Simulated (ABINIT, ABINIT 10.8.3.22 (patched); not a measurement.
**A GW run on LiCl (Fm-3m) in ABINIT, with inputs changed**

What do changed inputs do to GW on LiCl (Fm-3m)?

Main program and level: ABINIT 10.8.3.22 (patched build); LDA and many-body steps on it, plane waves.

The database entry behind the starting cell differs from later determinations by our own check (0.1 to 0.3 % short, probably kX units), so it need not match the best structure at ambient conditions.

### Step 1. Set-up

The structure is cubic, space group Fm-3m (No. 225). The conventional cell has a = 5.130 Å, b = 5.130 Å, c = 5.130 Å, α = 90.00°, β = 90.00°, γ = 90.00°. Nearest to Li lie 6 Cl at 2.56 Å. Nearest to Cl lie 6 Li at 2.56 Å. Farther neighbours and most contacts between anions are not listed.

The cell and positions come from the Crystallography Open Database and are kept as given unless a step says otherwise.

### Step 2. Screening, 4×4×4 mesh, 37 bands, screening to 108.8 eV

This step: ABINIT 10.8.3.22 (patched build); RPA screening on LDA, plane waves, norm-conserving pseudopotentials.

The RPA dielectric matrix is built and inverted for each q.

The input, run.abi:

```
acell 3*1.0 Angstrom
rprim 
  0.000000000000 2.564770000000 2.564770000000
  2.564770000000 0.000000000000 2.564770000000
  2.564770000000 2.564770000000 -0.000000000000
ntypat 2
znucl 3 17
natom 2
typat 1 2
xred 
  0.000000000000 0.000000000000 0.000000000000
  0.500000000000 0.500000000000 0.500000000000
pp_dirpath "pseudos"
pseudos "Li.upf, Cl.upf"
ecut 33
ngkpt 4 4 4
nshiftk 1
shiftk 0 0 0
kptopt 1
chksymbreak 0
istwfk *1
occopt 1
irdwfk 1
optdriver 3
nband 37
ecuteps 4
inclvkb 2
awtr 1
symchi 1
indata_prefix "in"
outdata_prefix "out"
tmpdata_prefix "tmp"
```

Launch:

```sh
> abinit run.abi > log
```

Output:

```text
.Version 10.8.3.22 of ABINIT. v10.8.2 released Aug 2026.

 Symmetries : space group Fm -3 m (#225); Bravais cF (face-center cubic)
[... echo of the input left out ...]
== DATASET  1 ==================================================================
-   mpi_nproc: 1, omp_nthreads: -1 (-1 if OMP is not activated)

--- !DatasetInfo
iteration_state: {dtset: 1, }
dimensions: {natom: 2, nkpt: 8, mband: 37, nsppol: 1, nspinor: 1, nspden: 1, mpw: 2085, }
cutoff_energies: {ecut:  33.0, pawecutdg:  -1.0, }
electrons: {nelect:   1.00000000E+01, charge:   0.00000000E+00, occopt:   1.00000000E+00, tsmear:   1.00000000E-02, }

 SCREENING: Calculation of the susceptibility and dielectric matrices

 Based on a program developped by R.W. Godby, V. Olevano, G. Onida, and L. Reining.
 Incorporated in ABINIT by V. Olevano, G.-M. Rignanese, and M. Torrent.
.Using double precision arithmetic ; gwpc =  8

[... cell and pseudopotentials left out ...]
--------------------------------------------------------------------------------

 ==== K-mesh for the wavefunctions ====
 Number of points in the irreducible wedge :     8
[... list of points left out ...]
 Together with 48 symmetry operations and time-reversal symmetry
 yields    64 points in the full Brillouin Zone.

 ==== Q-mesh for the screening function ====
 Number of points in the irreducible wedge :     8
[... list of points left out ...]
 Together with 48 symmetry operations and time-reversal symmetry
 yields    64 points in the full Brillouin Zone.

 setmesh: FFT mesh size selected  =    24x   24x   24
          total number of points  =        13824

 vcoul_init : cutoff-mode = AUXILIARY_FUNCTION
 q-points for optical limit:   1
     1)      0.000010    0.000020    0.000030

- screening: taking advantage of time-reversal symmetry
- Maximum band index for partially occupied states nbvw = 5
- Remaining bands to be divided among processors   nbcw = 32
- Number of bands treated by each node ~32

 Number of electrons calculated from density =   10.0000; Expected =   10.0000
 average of density, n =  0.043917
 r_s =    1.7583
 omega_plasma =   20.2148 [eV]

 calculating chi0 at frequencies [eV] :
  1    0.000000E+00    0.000000E+00
  2    0.000000E+00    2.021481E+01

--------------------------------------------------------------------------------
  q-point number  1        q = ( 0.000000, 0.000000, 0.000000) [r.l.u.]
--------------------------------------------------------------------------------
[... chi0 elements left out ...]
 For q-point:  0.000010 0.000020 0.000030
  dielectric constant =   2.9945
  dielectric constant without local fields =   3.5079

  Average fulfillment of the sum rule on Im[epsilon] for q-point    1 :     57.32  [%]
[... wings left out ...]
  q-point number  2        q = ( 0.250000, 0.000000, 0.000000) [r.l.u.]
--------------------------------------------------------------------------------
[... chi0 elements left out ...]
  Average fulfillment of the sum rule on Im[epsilon] for q-point    2 :     72.62  [%]

 [... 6 further q-points ...]
```

Run time: 5.5 s. Hardware: 1 MPI rank of Arm Neoverse V2, shared host; peak memory 0.14 GiB.

This step gave:

- ε∞ with local fields, on this mesh, along the program's q direction: 2.994
- the same without local fields: 3.508
- plasma frequency: 20.21 eV
- plane waves in the screening matrix: 89

Local fields lower ε∞ by 15 %. On a Γ-centred mesh this coarse the value itself is usually too large, while a short band sum pulls it down.

### Step 3. Base

The self-energy is evaluated for the states that the input lists, and the levels follow from it, in one-shot runs by the linearised quasiparticle equation.

This step: G0W0 on LDA, plane waves, norm-conserving pseudopotentials.

run.abi: that of step 2 with these lines changed.

```diff
@@ -23,8 +23,15 @@
 irdwfk 1
-optdriver 3
+optdriver 4
 nband 37
+gwcalctyp 0
+ecutsigx 33
+symsigma 1
+nkptgw 1
+kptgw 
+  0.0000000000 0.0000000000 0.0000000000
+bdgw 
+  3 9
 ecuteps 4
-inclvkb 2
-awtr 1
-symchi 1
+irdscr 1
+ppmodel 1
 indata_prefix "in"
```

Launch:

```sh
> abinit run.abi > log
```

Output:

```text
.Version 10.8.3.22 of ABINIT. v10.8.2 released Aug 2026.

 Symmetries : space group Fm -3 m (#225); Bravais cF (face-center cubic)
[... echo of the input left out ...]
== DATASET  1 ==================================================================
-   mpi_nproc: 1, omp_nthreads: -1 (-1 if OMP is not activated)

--- !DatasetInfo
iteration_state: {dtset: 1, }
dimensions: {natom: 2, nkpt: 8, mband: 37, nsppol: 1, nspinor: 1, nspden: 1, mpw: 2085, }
cutoff_energies: {ecut:  33.0, pawecutdg:  -1.0, }
electrons: {nelect:   1.00000000E+01, charge:   0.00000000E+00, occopt:   1.00000000E+00, tsmear:   1.00000000E-02, }

 SIGMA: Calculation of the GW corrections

 Based on a program developped by R.W. Godby, V. Olevano, G. Onida, and L. Reining.
 Incorporated in ABINIT by V. Olevano, G.-M. Rignanese, and M. Torrent.
.Using double precision arithmetic ; gwpc =  8

[... cell and pseudopotentials left out ...]
--------------------------------------------------------------------------------

 ==== K-mesh for the wavefunctions ====
 Number of points in the irreducible wedge :     8
[... list of points left out ...]
 Together with 48 symmetry operations and time-reversal symmetry
 yields    64 points in the full Brillouin Zone.

 ==== Q-mesh for screening function ====
 Number of points in the irreducible wedge :     8
[... list of points left out ...]
 Together with 48 symmetry operations and time-reversal symmetry
 yields    64 points in the full Brillouin Zone.

 vcoul_init : cutoff-mode = AUXILIARY_FUNCTION
 q-points for optical limit:   1
     1)      0.000010    0.000020    0.000030
 setmesh: FFT mesh size selected  =    36x   36x   36
          total number of points  =        46656

 Number of electrons calculated from density =   10.0000; Expected =   10.0000
 average of density, n =  0.043917
 r_s =    1.7583
 omega_plasma =   20.2148 [eV]

 === KS Band Gaps ===
  >>>> For spin  1
   Minimum direct gap =   5.9890 [eV], located at k-point      :   0.0000  0.0000  0.0000
   Fundamental gap    =   5.9890 [eV], Top of valence bands at :   0.0000  0.0000  0.0000
                                       Bottom of conduction at :   0.0000  0.0000  0.0000
 SIGMA fundamental parameters:
 PLASMON POLE MODEL  1
 number of plane-waves for SigmaX                 2085
 number of plane-waves for SigmaC and W             89
 number of plane-waves for wavefunctions          2085
 number of bands                                    37
 number of independent spin polarizations            1
 number of spinorial components                      1
 number of k-points in IBZ                           8
 number of q-points in IBZ                           8
 number of symmetry operations                      48
 number of k-points in BZ                           64
 number of q-points in BZ                           64
 number of frequencies for dSigma/dE                 9
 frequency step for dSigma/dE [eV]                0.25
 number of omega for Sigma on real axis              0
 max omega for Sigma on real axis  [eV]           0.00
 zcut for avoiding poles [eV]                     0.10

 EPSILON^-1 parameters (SCR file):
 dimension of the eps^-1 matrix on file             89
 dimension of the eps^-1 matrix used                89
 number of plane-waves for wavefunctions          2085
 number of bands                                    37
 number of q-points in IBZ                           8
 number of frequencies                               2
 number of real frequencies                          1
 number of imag frequencies                          1

 matrix elements of self-energy operator (all in [eV])

 Perturbative Calculation

--- !SelfEnergy_ee
iteration_state: {dtset: 1, }
kpoint     : [   0.000,    0.000,    0.000, ]
spin       : 1
KS_gap     :    5.989
QP_gap     :    8.811
Delta_QP_KS:    2.822
data: !SigmaeeData |
     Band     E0 <VxcDFT>   SigX SigC(E0)      Z dSigC/dE  Sig(E)    E-E0       E
        3   0.082 -14.528 -18.906   2.489   0.805  -0.243 -16.048  -1.520  -1.438
        4   0.082 -14.528 -18.906   2.489   0.805  -0.243 -16.048  -1.520  -1.438
        5   0.082 -14.528 -18.906   2.489   0.805  -0.243 -16.048  -1.520  -1.438
        6   6.071  -9.728  -4.830  -3.356   0.844  -0.184  -8.426   1.302   7.373
        7  11.664  -9.876  -4.327  -3.456   0.839  -0.192  -8.120   1.756  13.420
        8  11.664  -9.876  -4.327  -3.456   0.839  -0.192  -8.120   1.756  13.420
        9  11.664  -9.876  -4.327  -3.456   0.839  -0.192  -8.120   1.756  13.420

== END DATASET(S) ==============================================================
================================================================================

 -outvars: echo values of variables after computation  --------
           etotal      0.0000000000E+00
            nband          37
             nkpt           8
          spgroup         225
 [... the other variables as echoed above ...]

 Calculation completed.
```

Elapsed: 2.2 s, on 1 MPI rank; peak memory 0.14 GiB.

Numbers from this step:

```
G0W0 gap on the points computed              : 8.811 eV
starting gap on the mesh                     : 5.989 eV
k of the valence top                         : 0, 0, 0
k of the conduction bottom                   : 0, 0, 0
Z at the valence top                         : 0.805
Z at the conduction bottom                   : 0.844
least direct G0W0 gap on the computed points : 8.811 eV
```

The gap on the mesh goes from 5.99 eV to 8.81 eV, a correction of +2.82 eV.

### Step 4. Exchange cutoff

run.abi: that of step 3 with these lines changed.

```diff
@@ -26,3 +26,3 @@
 gwcalctyp 0
-ecutsigx 33
+ecutsigx 5
 symsigma 1
```

Launch:

```sh
> abinit run.abi > log
```

Output:

```text
.Version 10.8.3.22 of ABINIT. v10.8.2 released Aug 2026.

 Symmetries : space group Fm -3 m (#225); Bravais cF (face-center cubic)
[... echo of the input left out ...]
== DATASET  1 ==================================================================
-   mpi_nproc: 1, omp_nthreads: -1 (-1 if OMP is not activated)

--- !DatasetInfo
iteration_state: {dtset: 1, }
dimensions: {natom: 2, nkpt: 8, mband: 37, nsppol: 1, nspinor: 1, nspden: 1, mpw: 2085, }
cutoff_energies: {ecut:  33.0, pawecutdg:  -1.0, }
electrons: {nelect:   1.00000000E+01, charge:   0.00000000E+00, occopt:   1.00000000E+00, tsmear:   1.00000000E-02, }

 SIGMA: Calculation of the GW corrections

 Based on a program developped by R.W. Godby, V. Olevano, G. Onida, and L. Reining.
 Incorporated in ABINIT by V. Olevano, G.-M. Rignanese, and M. Torrent.
.Using double precision arithmetic ; gwpc =  8

[... cell and pseudopotentials left out ...]
--------------------------------------------------------------------------------

 ==== K-mesh for the wavefunctions ====
 Number of points in the irreducible wedge :     8
[... list of points left out ...]
 Together with 48 symmetry operations and time-reversal symmetry
 yields    64 points in the full Brillouin Zone.

 ==== Q-mesh for screening function ====
 Number of points in the irreducible wedge :     8
[... list of points left out ...]
 Together with 48 symmetry operations and time-reversal symmetry
 yields    64 points in the full Brillouin Zone.

 vcoul_init : cutoff-mode = AUXILIARY_FUNCTION
 q-points for optical limit:   1
     1)      0.000010    0.000020    0.000030
 setmesh: FFT mesh size selected  =    24x   24x   24
          total number of points  =        13824

 Number of electrons calculated from density =   10.0000; Expected =   10.0000
[...]
number of q-points in BZ                           64
 number of frequencies for dSigma/dE                 9
 frequency step for dSigma/dE [eV]                0.25
 number of omega for Sigma on real axis              0
 max omega for Sigma on real axis  [eV]           0.00
 zcut for avoiding poles [eV]                     0.10

 EPSILON^-1 parameters (SCR file):
 dimension of the eps^-1 matrix on file             89
 dimension of the eps^-1 matrix used                89
 number of plane-waves for wavefunctions          2085
 number of bands                                    37
 number of q-points in IBZ                           8
 number of frequencies                               2
 number of real frequencies                          1
 number of imag frequencies                          1

 matrix elements of self-energy operator (all in [eV])

 Perturbative Calculation

--- !SelfEnergy_ee
iteration_state: {dtset: 1, }
kpoint     : [   0.000,    0.000,    0.000, ]
spin       : 1
KS_gap     :    5.989
QP_gap     :    8.877
Delta_QP_KS:    2.888
data: !SigmaeeData |
     Band     E0 <VxcDFT>   SigX SigC(E0)      Z dSigC/dE  Sig(E)    E-E0       E
        3   0.082 -14.528 -18.674   2.489   0.805  -0.243 -15.862  -1.333  -1.251
        4   0.082 -14.528 -18.674   2.489   0.805  -0.243 -15.862  -1.333  -1.251
        5   0.082 -14.528 -18.674   2.489   0.805  -0.243 -15.862  -1.333  -1.251
        6   6.071  -9.728  -4.531  -3.356   0.844  -0.184  -8.173   1.555   7.626
        7  11.664  -9.876  -4.213  -3.456   0.839  -0.192  -8.025   1.851  13.515
        8  11.664  -9.876  -4.213  -3.456   0.839  -0.192  -8.025   1.851  13.515
        9  11.664  -9.876  -4.213  -3.456   0.839  -0.192  -8.025   1.851  13.515

== END DATASET(S) ==============================================================
================================================================================

 -outvars: echo values of variables after computation  --------
           etotal      0.0000000000E+00
            nband          37
             nkpt           8
          spgroup         225
 [... the other variables as echoed above ...]

 Calculation completed.
```

It took 2 s on 1 MPI rank; peak memory 0.14 GiB.

Numbers from this step:

```yaml
g0w0_gap_on_the_points_computed: 8.877 eV
starting_gap_on_the_mesh: 5.989 eV
k_of_the_valence_top: 0, 0, 0
k_of_the_conduction_bottom: 0, 0, 0
z_at_the_valence_top: 0.805
z_at_the_conduction_bottom: 0.844
least_direct_g0w0_gap_on_the_computed_points: 8.877 eV
```

### Step 5. Smaller part of the screening matrix

run.abi: that of step 4 with these lines changed.

```diff
@@ -26,3 +26,3 @@
 gwcalctyp 0
-ecutsigx 5
+ecutsigx 33
 symsigma 1
@@ -33,3 +33,3 @@
   3 9
-ecuteps 4
+ecuteps 2
 irdscr 1
```

Launch:

```sh
> abinit run.abi > log
```

Output:

```text
.Version 10.8.3.22 of ABINIT. v10.8.2 released Aug 2026.

 Symmetries : space group Fm -3 m (#225); Bravais cF (face-center cubic)
[... echo of the input left out ...]
== DATASET  1 ==================================================================
-   mpi_nproc: 1, omp_nthreads: -1 (-1 if OMP is not activated)

--- !DatasetInfo
iteration_state: {dtset: 1, }
dimensions: {natom: 2, nkpt: 8, mband: 37, nsppol: 1, nspinor: 1, nspden: 1, mpw: 2085, }
cutoff_energies: {ecut:  33.0, pawecutdg:  -1.0, }
electrons: {nelect:   1.00000000E+01, charge:   0.00000000E+00, occopt:   1.00000000E+00, tsmear:   1.00000000E-02, }

 SIGMA: Calculation of the GW corrections

 Based on a program developped by R.W. Godby, V. Olevano, G. Onida, and L. Reining.
 Incorporated in ABINIT by V. Olevano, G.-M. Rignanese, and M. Torrent.
.Using double precision arithmetic ; gwpc =  8

[... cell and pseudopotentials left out ...]
--------------------------------------------------------------------------------

 ==== K-mesh for the wavefunctions ====
 Number of points in the irreducible wedge :     8
[... list of points left out ...]
 Together with 48 symmetry operations and time-reversal symmetry
 yields    64 points in the full Brillouin Zone.

 ==== Q-mesh for screening function ====
 Number of points in the irreducible wedge :     8
[... list of points left out ...]
 Together with 48 symmetry operations and time-reversal symmetry
 yields    64 points in the full Brillouin Zone.

 vcoul_init : cutoff-mode = AUXILIARY_FUNCTION
 q-points for optical limit:   1
     1)      0.000010    0.000020    0.000030
 setmesh: FFT mesh size selected  =    36x   36x   36
          total number of points  =        46656

 Number of electrons calculated from density =   10.0000; Expected =   10.0000
[...]
number of q-points in BZ                           64
 number of frequencies for dSigma/dE                 9
 frequency step for dSigma/dE [eV]                0.25
 number of omega for Sigma on real axis              0
 max omega for Sigma on real axis  [eV]           0.00
 zcut for avoiding poles [eV]                     0.10

 EPSILON^-1 parameters (SCR file):
 dimension of the eps^-1 matrix on file             89
 dimension of the eps^-1 matrix used                27
 number of plane-waves for wavefunctions          2085
 number of bands                                    37
 number of q-points in IBZ                           8
 number of frequencies                               2
 number of real frequencies                          1
 number of imag frequencies                          1

 matrix elements of self-energy operator (all in [eV])

 Perturbative Calculation

--- !SelfEnergy_ee
iteration_state: {dtset: 1, }
kpoint     : [   0.000,    0.000,    0.000, ]
spin       : 1
KS_gap     :    5.989
QP_gap     :    8.669
Delta_QP_KS:    2.680
data: !SigmaeeData |
     Band     E0 <VxcDFT>   SigX SigC(E0)      Z dSigC/dE  Sig(E)    E-E0       E
        3   0.082 -14.528 -18.906   2.616   0.818  -0.222 -15.970  -1.442  -1.360
        4   0.082 -14.528 -18.906   2.616   0.818  -0.222 -15.970  -1.442  -1.360
        5   0.082 -14.528 -18.906   2.616   0.818  -0.222 -15.970  -1.442  -1.360
        6   6.071  -9.728  -4.830  -3.439   0.849  -0.178  -8.490   1.238   7.309
        7  11.664  -9.876  -4.327  -3.449   0.842  -0.188  -8.109   1.767  13.431
        8  11.664  -9.876  -4.327  -3.449   0.842  -0.188  -8.109   1.767  13.431
        9  11.664  -9.876  -4.327  -3.449   0.842  -0.188  -8.109   1.767  13.431

== END DATASET(S) ==============================================================
================================================================================

 -outvars: echo values of variables after computation  --------
           etotal      0.0000000000E+00
            nband          37
             nkpt           8
          spgroup         225
 [... the other variables as echoed above ...]

 Calculation completed.
```

The job ended after 1.6 s (1 MPI rank; peak memory 0.14 GiB).

Numbers from this step:

```yaml
g0w0_gap_on_the_points_computed: 8.669 eV
starting_gap_on_the_mesh: 5.989 eV
k_of_the_valence_top: 0, 0, 0
k_of_the_conduction_bottom: 0, 0, 0
z_at_the_valence_top: 0.818
z_at_the_conduction_bottom: 0.849
least_direct_g0w0_gap_on_the_computed_points: 8.669 eV
```

### Step 6. No symmetry in the self-energy

run.abi: that of step 5 with these lines changed.

```diff
@@ -27,3 +27,3 @@
 ecutsigx 33
-symsigma 1
+symsigma 0
 nkptgw 1
@@ -33,3 +33,3 @@
   3 9
-ecuteps 2
+ecuteps 4
 irdscr 1
```

Launch:

```sh
> abinit run.abi > log
```

Output:

```text
.Version 10.8.3.22 of ABINIT. v10.8.2 released Aug 2026.

 Symmetries : space group Fm -3 m (#225); Bravais cF (face-center cubic)
[... echo of the input left out ...]
== DATASET  1 ==================================================================
-   mpi_nproc: 1, omp_nthreads: -1 (-1 if OMP is not activated)

--- !DatasetInfo
iteration_state: {dtset: 1, }
dimensions: {natom: 2, nkpt: 8, mband: 37, nsppol: 1, nspinor: 1, nspden: 1, mpw: 2085, }
cutoff_energies: {ecut:  33.0, pawecutdg:  -1.0, }
[...]
7  11.664  -9.876  -4.327  -3.456   0.839  -0.192  -8.120   1.756  13.420
        8  11.664  -9.876  -4.327  -3.455   0.839  -0.192  -8.119   1.756  13.421
        9  11.664  -9.876  -4.327  -3.456   0.839  -0.192  -8.120   1.755  13.420

== END DATASET(S) ==============================================================
================================================================================

 -outvars: echo values of variables after computation  --------
           etotal      0.0000000000E+00
            nband          37
             nkpt           8
          spgroup         225
 [... the other variables as echoed above ...]

 Calculation completed.
```

Elapsed: 8.6 s, on 1 MPI rank; peak memory 0.14 GiB.

Numbers from this step:

- G0W0 gap on the points computed: 8.81 eV
- starting gap on the mesh: 5.989 eV
- k of the valence top: 0, 0, 0
- k of the conduction bottom: 0, 0, 0
- least direct G0W0 gap on the computed points: 8.81 eV

Against G0W0 in ABINIT (4×4×4 mesh, 37 bands, screening to 108.8 eV, Godby-Needs plasmon pole), the gap moves by −0.001 eV.

(Continued in part 2 of 2.)

[Paths, hosts, dates, memory and timing lines, banners, echoed tables and standing remarks are left out of the program output.]

[Logs are printed without paths, hosts, clocks, repeated set-up lines and the standing remarks that a program may print on its own settings, such as how far it seeks lower states.]

[Runs of the session that timed out or met a known fault of the program may be left out.]

[Hosts, paths, dates, database ids (printed as entryN), source tags and the programs' standing remarks are cut or masked in the printed files.]

[G0W0 gaps are taken among the corrected bands and points alone; a level outside them can change the order at an edge.]

[Where the unnamed code stands beside ABINIT at settings called matched, ABINIT's density can come from a denser mesh and the files from another edition; pairs whose starting gaps differed by over 0.03 eV were left out, so agreement reads better than it is.]
